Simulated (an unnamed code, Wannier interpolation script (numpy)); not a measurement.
# Strain and the Hall conductivities of LuSe

Aim: follow the Hall conductivities of LuSe as the cell is strained.

Method: PBE, plane waves, spinors with spin–orbit coupling; Wannier interpolation on the unnamed code's states.

Most raw output is cut from this account.

## (1) Set-up

The structure is cubic, space group Fm-3m (No. 225). The conventional cell has a = 5.576 Å, b = 5.576 Å, c = 5.576 Å, α = 90.00°, β = 90.00°, γ = 90.00°. Lu has 6 Se at 2.79 Å nearest. Nearest to Se lie 6 Lu at 2.79 Å. Farther neighbours and most contacts between anions are not listed.

The cell is taken from the Crystallography Open Database. 

## (2) Self-consistent run, the unnamed code

Without spin–orbit coupling the spin Hall conductivity of a non-magnetic crystal vanishes, so the run uses two-component states. It also sets the energy scale for the windows of the Wannier step. A path through the zone is solved too, as a test for the model.

Input file input.yaml:

```yaml
crystal:
  lattice:
    - [0.0, 2.788, 2.788]
    - [2.788, 0.0, 2.788]
    - [2.788, 2.788, 0.0]
  atoms:
    - { symbol: Lu, position: [0.0, 0.0, 0.0] }
    - { symbol: Se, position: [0.5, 0.5, 0.5] }
kpoints:
  mp_grid: { grid: [7, 7, 7] }
  band_path:
    path:
      - [0.0, 0.0, 0.0]
      - [0.5, 0.0, 0.5]
      - [0.625, 0.25, 0.625]
      - [0.375, 0.375, 0.75]
      - [0.0, 0.0, 0.0]
      - [0.5, 0.5, 0.5]
    npoints: 15
scf:
  occupations: { method: fermi_dirac, width: 0.05 }
  n_extra_bands: 13
  max_iter: 120
hamiltonian:
  xc: pbe
magnetization:
  noncollinear: true
  spin_orbit: true
output:
  write_bands: true
  eigenvalues: true
checkpoint:
  write: ck
```

Command:

```console
> dft run input.yaml --threads 4 --pin off --max-ram 9216MiB --backend cpu --events-out ev --progress --plain --runs-dir out
```

Run time: 4.2 s. Hardware: 4 threads of Intel Xeon 6975P-C (Granite Rapids), shared host; peak memory 0.65 GiB; 15 s of CPU time.

Numbers from this step:

```
Fermi energy : 16.36 eV
```

The run, held to time reversal, converged; its Fermi energy lies at 16.36 eV on this program's zero.

## (3) The Wannier set

The dense sums are done on a tight-binding model made from this coarse mesh. The frozen window covers the Fermi energy, where the model has to be best; the outer window reaches high to give the trial orbitals states to project on.

Trial orbitals: Lu 6s, Lu 5d, Lu 4f, Se 4s and Se 4p (34 spinor functions). The windows are counted from the Fermi energy of the run before: outer to 11.6 eV above it, frozen to 0.3 eV.

input.yaml, the sections that differ from step 2:

```yaml
kpoints:
  mp_grid: { grid: [7, 7, 7] }
checkpoint:
  read: ck
output:
  wannier:
    kmesh: [4, 4, 4]
    projections:
      - { species: Lu, l: s, shell: 6 }
      - { species: Lu, l: d, shell: 5 }
      - { species: Lu, l: f, shell: 4 }
      - { species: Se, l: s, shell: 4 }
      - { species: Se, l: p, shell: 4 }
    seedname: w
    disentanglement: { window: [0.2, 27.99], frozen_window: [0.2, 16.62] }
# crystal, scf, hamiltonian, magnetization: as in step 2
```

Wall time 5 s (4 threads); peak memory 0.67 GiB; 14 s of CPU time.

The run wrote the overlaps, projections and energies for the next step.

## (4) Berry-phase sums

The spin Berry curvature peaks sharply where spin–orbit coupling splits states near the Fermi energy, so the sum is repeated on finer meshes, and a temperature smooths the occupation step.

A script picks the subspace from the projections, lowers the spread by a short descent, and takes spin and orbital operators from the orthonormalised projections. Pairs of states closer than 0.02 eV are damped in the spin and orbital sums (the key broadening serves the optics alone). Meshes are rounded to multiples of the Wannier mesh, and the results are averaged over the point group, which imposes its zeros and equalities. The tops of the windows are set anew from the energies on the Wannier mesh. 

Input file berry.in:

```
seed = w
model = projections
fermi_energy = 16.35835
temperature = 300
threads = 4
electrons = 23
meshes = 24 24 24  52 52 52  80 80 80
reduce_mesh = true
outer_window = 0.2 27.62
frozen_window = 0.2 16.87
subspace_iterations = 15
spread_steps = 150
start = atomic
broadening = 0.2
bands_file = bands.tsv
path = 0 0 0  0.5 0 0.5  0.625 0.25 0.625  0.375 0.375 0.75  0 0 0  0.5 0.5 0.5
check_window = 0.51
```

Command:

```console
> python berry.py berry.in
```

Elapsed: 28 s, on 4 threads; peak memory 0.34 GiB.

The model misses the run's bands near the Fermi energy by more than 50 meV r.m.s. or 400 meV, so its sums are not taken as properties.

Read from the output:

```
least singular value of the projections            : 0.001130
miss along the path near the Fermi energy, r.m.s.  : 0.1036 eV
miss along the path near the Fermi energy, largest : 0.4956 eV
```

## (5) SCF on spinors, the unnamed code

The cell is changed (volume strain -0.060, counted from the unstrained cell), and the chain is run anew.

The cell differs from the one that the last finished run ended in (a 3.943 → 3.862 Å, b 3.943 → 3.862 Å, c 3.943 → 3.862 Å).

input.yaml, the sections that differ from step 3:

```yaml
crystal:
  lattice:
    - [0.0, 2.73108607, 2.73108607]
    - [2.73108607, 0.0, 2.73108607]
    - [2.73108607, 2.73108607, 0.0]
  atoms:
    - { symbol: Lu, position: [0.0, 0.0, 0.0] }
    - { symbol: Se, position: [0.5, 0.5, 0.5] }
kpoints:
  mp_grid: { grid: [7, 7, 7] }
  band_path:
    path:
      - [0.0, 0.0, 0.0]
      - [0.5, 0.0, 0.5]
      - [0.625, 0.25, 0.625]
      - [0.375, 0.375, 0.75]
      - [0.0, 0.0, 0.0]
      - [0.5, 0.5, 0.5]
    npoints: 15
output:
  write_bands: true
  eigenvalues: true
checkpoint:
  write: ck
# scf, hamiltonian, magnetization: as in step 3
```

Command:

```console
> dft run input.yaml --threads 4 --pin off --max-ram 9216MiB --backend cpu --events-out ev --progress --plain --runs-dir out
```

Elapsed: 4 s, on 4 threads; peak memory 0.64 GiB; 14 s of CPU time.

This step gave:

* Fermi energy: 17.44 eV

The run, held to time reversal, converged; its Fermi energy lies at 17.44 eV on this program's zero.

## (6) The Wannier set

The Wannier step is made anew for this run.

Trial orbitals: Lu 6s, Lu 5d, Lu 4f, Se 4s and Se 4p (34 spinor functions). The windows are counted from the Fermi energy of the run before: outer to 12.2 eV above it, frozen to 0.3 eV.

input.yaml, the sections that differ from step 5:

```yaml
kpoints:
  mp_grid: { grid: [7, 7, 7] }
checkpoint:
  read: ck
output:
  wannier:
    kmesh: [4, 4, 4]
    projections:
      - { species: Lu, l: s, shell: 6 }
      - { species: Lu, l: d, shell: 5 }
      - { species: Lu, l: f, shell: 4 }
      - { species: Se, l: s, shell: 4 }
      - { species: Se, l: p, shell: 4 }
    seedname: w
    disentanglement: { window: [1.03, 29.65], frozen_window: [1.03, 17.79] }
# crystal, scf, hamiltonian, magnetization: as in step 5
```

Wall time 4.6 s (4 threads); peak memory 0.68 GiB; 13 s of CPU time.

The run wrote the overlaps, projections and energies for the next step.

## (7) Berry-phase sums

The script again builds its own model from the overlaps and sums it.

Input file berry.in:

```
seed = w
model = projections
fermi_energy = 17.44417
temperature = 300
threads = 4
electrons = 23
meshes = 24 24 24  52 52 52  80 80 80
reduce_mesh = true
outer_window = 1.03 29.18
frozen_window = 1.03 18.04
subspace_iterations = 15
spread_steps = 150
start = atomic
broadening = 0.1
bands_file = bands.tsv
path = 0 0 0  0.5 0 0.5  0.625 0.25 0.625  0.375 0.375 0.75  0 0 0  0.5 0.5 0.5
check_window = 0.6
```

Command:

```console
> python berry.py berry.in
```

Elapsed: 30 s, on 4 threads; peak memory 0.34 GiB; 88 s of CPU time.

The model misses the run's bands near the Fermi energy by more than 50 meV r.m.s. or 400 meV, so its sums are not taken as properties.

Numbers from this step:

```
least singular value of the projections            : 8.32e-5
miss along the path near the Fermi energy, r.m.s.  : 0.1322 eV
miss along the path near the Fermi energy, largest : 0.6238 eV
```

## (8) Self-consistent run, the unnamed code

The cell is changed (axial strain -0.040, counted from the unstrained cell), and the chain is run anew.

The cell differs from the one that the last finished run ended in (a 3.862 → 3.906 Å, b 3.862 → 3.906 Å, c 3.862 → 4.024 Å, α 60.0 → 59.0°, β 60.0 → 59.0°, γ 60.0 → 62.0°).

input.yaml, the sections that differ from step 6:

```yaml
crystal:
  lattice:
    - [0.0, 2.84549058, 2.67648]
    - [2.84549058, 0.0, 2.67648]
    - [2.84549058, 2.84549058, 0.0]
  atoms:
    - { symbol: Lu, position: [0.0, 0.0, 0.0] }
    - { symbol: Se, position: [0.5, 0.5, 0.5] }
kpoints:
  mp_grid: { grid: [7, 7, 7] }
  band_path:
    path:
      - [0.0, 0.0, 0.0]
      - [0.0, 0.5, 0.5]
      - [0.25, 0.75, 0.5]
      - [0.0, 0.5, 0.0]
      - [0.0, 0.0, 0.0]
      - [0.5, 0.5, 0.0]
    npoints: 15
output:
  write_bands: true
  eigenvalues: true
checkpoint:
  write: ck
# scf, hamiltonian, magnetization: as in step 6
```

Command:

```console
> dft run input.yaml --threads 4 --pin off --max-ram 9216MiB --backend cpu --events-out ev --progress --plain --runs-dir out
```

Wall time 5.6 s (4 threads); peak memory 0.69 GiB; 20 s of CPU time.

This step gave:

```
Fermi energy : 16.32 eV
```

The run, held to time reversal, converged; its Fermi energy lies at 16.32 eV on this program's zero.

## (9) Wannier functions

Trial orbitals: Lu 6s, Lu 5d, Lu 4f, Se 4s and Se 4p (34 spinor functions). The windows are counted from the Fermi energy of the run before: outer to 12.5 eV above it, frozen to 0.9 eV.

input.yaml, the sections that differ from step 8:

```yaml
kpoints:
  mp_grid: { grid: [7, 7, 7] }
checkpoint:
  read: ck
output:
  wannier:
    kmesh: [4, 4, 4]
    projections:
      - { species: Lu, l: s, shell: 6 }
      - { species: Lu, l: d, shell: 5 }
      - { species: Lu, l: f, shell: 4 }
      - { species: Se, l: s, shell: 4 }
      - { species: Se, l: p, shell: 4 }
    seedname: w
    disentanglement: { window: [0.19, 28.8], frozen_window: [0.19, 17.25] }
# crystal, scf, hamiltonian, magnetization: as in step 8
```

Wall time 6.8 s (4 threads); peak memory 0.73 GiB.

The run wrote the overlaps, projections and energies for the next step.

## (10) Sums over the zone

Input file berry.in:

```
seed = w
model = projections
fermi_energy = 16.31975
temperature = 300
threads = 4
electrons = 23
meshes = 20 20 20  44 44 44  64 64 64
reduce_mesh = true
outer_window = 0.19 28.62
frozen_window = 0.19 17.50
subspace_iterations = 15
spread_steps = 150
start = atomic
broadening = 0.1
bands_file = bands.tsv
path = 0 0 0  0 0.5 0.5  0.25 0.75 0.5  0 0.5 -0  0 0 0  0.5 0.5 0
check_window = 1.18
```

Command:

```console
> python berry.py berry.in
```

Run time: 25 s. Hardware: 4 threads; peak memory 0.32 GiB; 87 s of CPU time.

The model misses the run's bands near the Fermi energy by more than 50 meV r.m.s. or 400 meV, so its sums are not taken as properties.

Numbers from this step:

| Item | Value |
| --- | --- |
| least singular value of the projections | 0.3227 |
| miss along the path near the Fermi energy, r.m.s. | 0.1757 eV |
| miss along the path near the Fermi energy, largest | 1.054 eV |

## (11) Outcome

```
comparison : none obtained
```

**Reading.** Fewer than two runs gave values that stand (unstrained: the model missed its limits, volume strain -0.060: the model missed its limits and axial strain -0.040: the model missed its limits), so the series gives no comparison.

[Logs and program files are shortened in this print: banners, set-up blocks, solver, clock and traceback lines can be left out without a mark of their own.]

[Logs are printed without paths, hosts, clocks, repeated set-up lines and the standing remarks that a program may print on its own settings, such as how far it seeks lower states.]

[Hosts, paths, dates, database ids (printed as entryN), source tags and the programs' standing remarks are cut or masked in the printed files.]

[Where a cell is said to come from a database of computed structures, the database is the Materials Project.]

[Lattice constants of own cells that a recipe calls measured were typed without a cited source.]
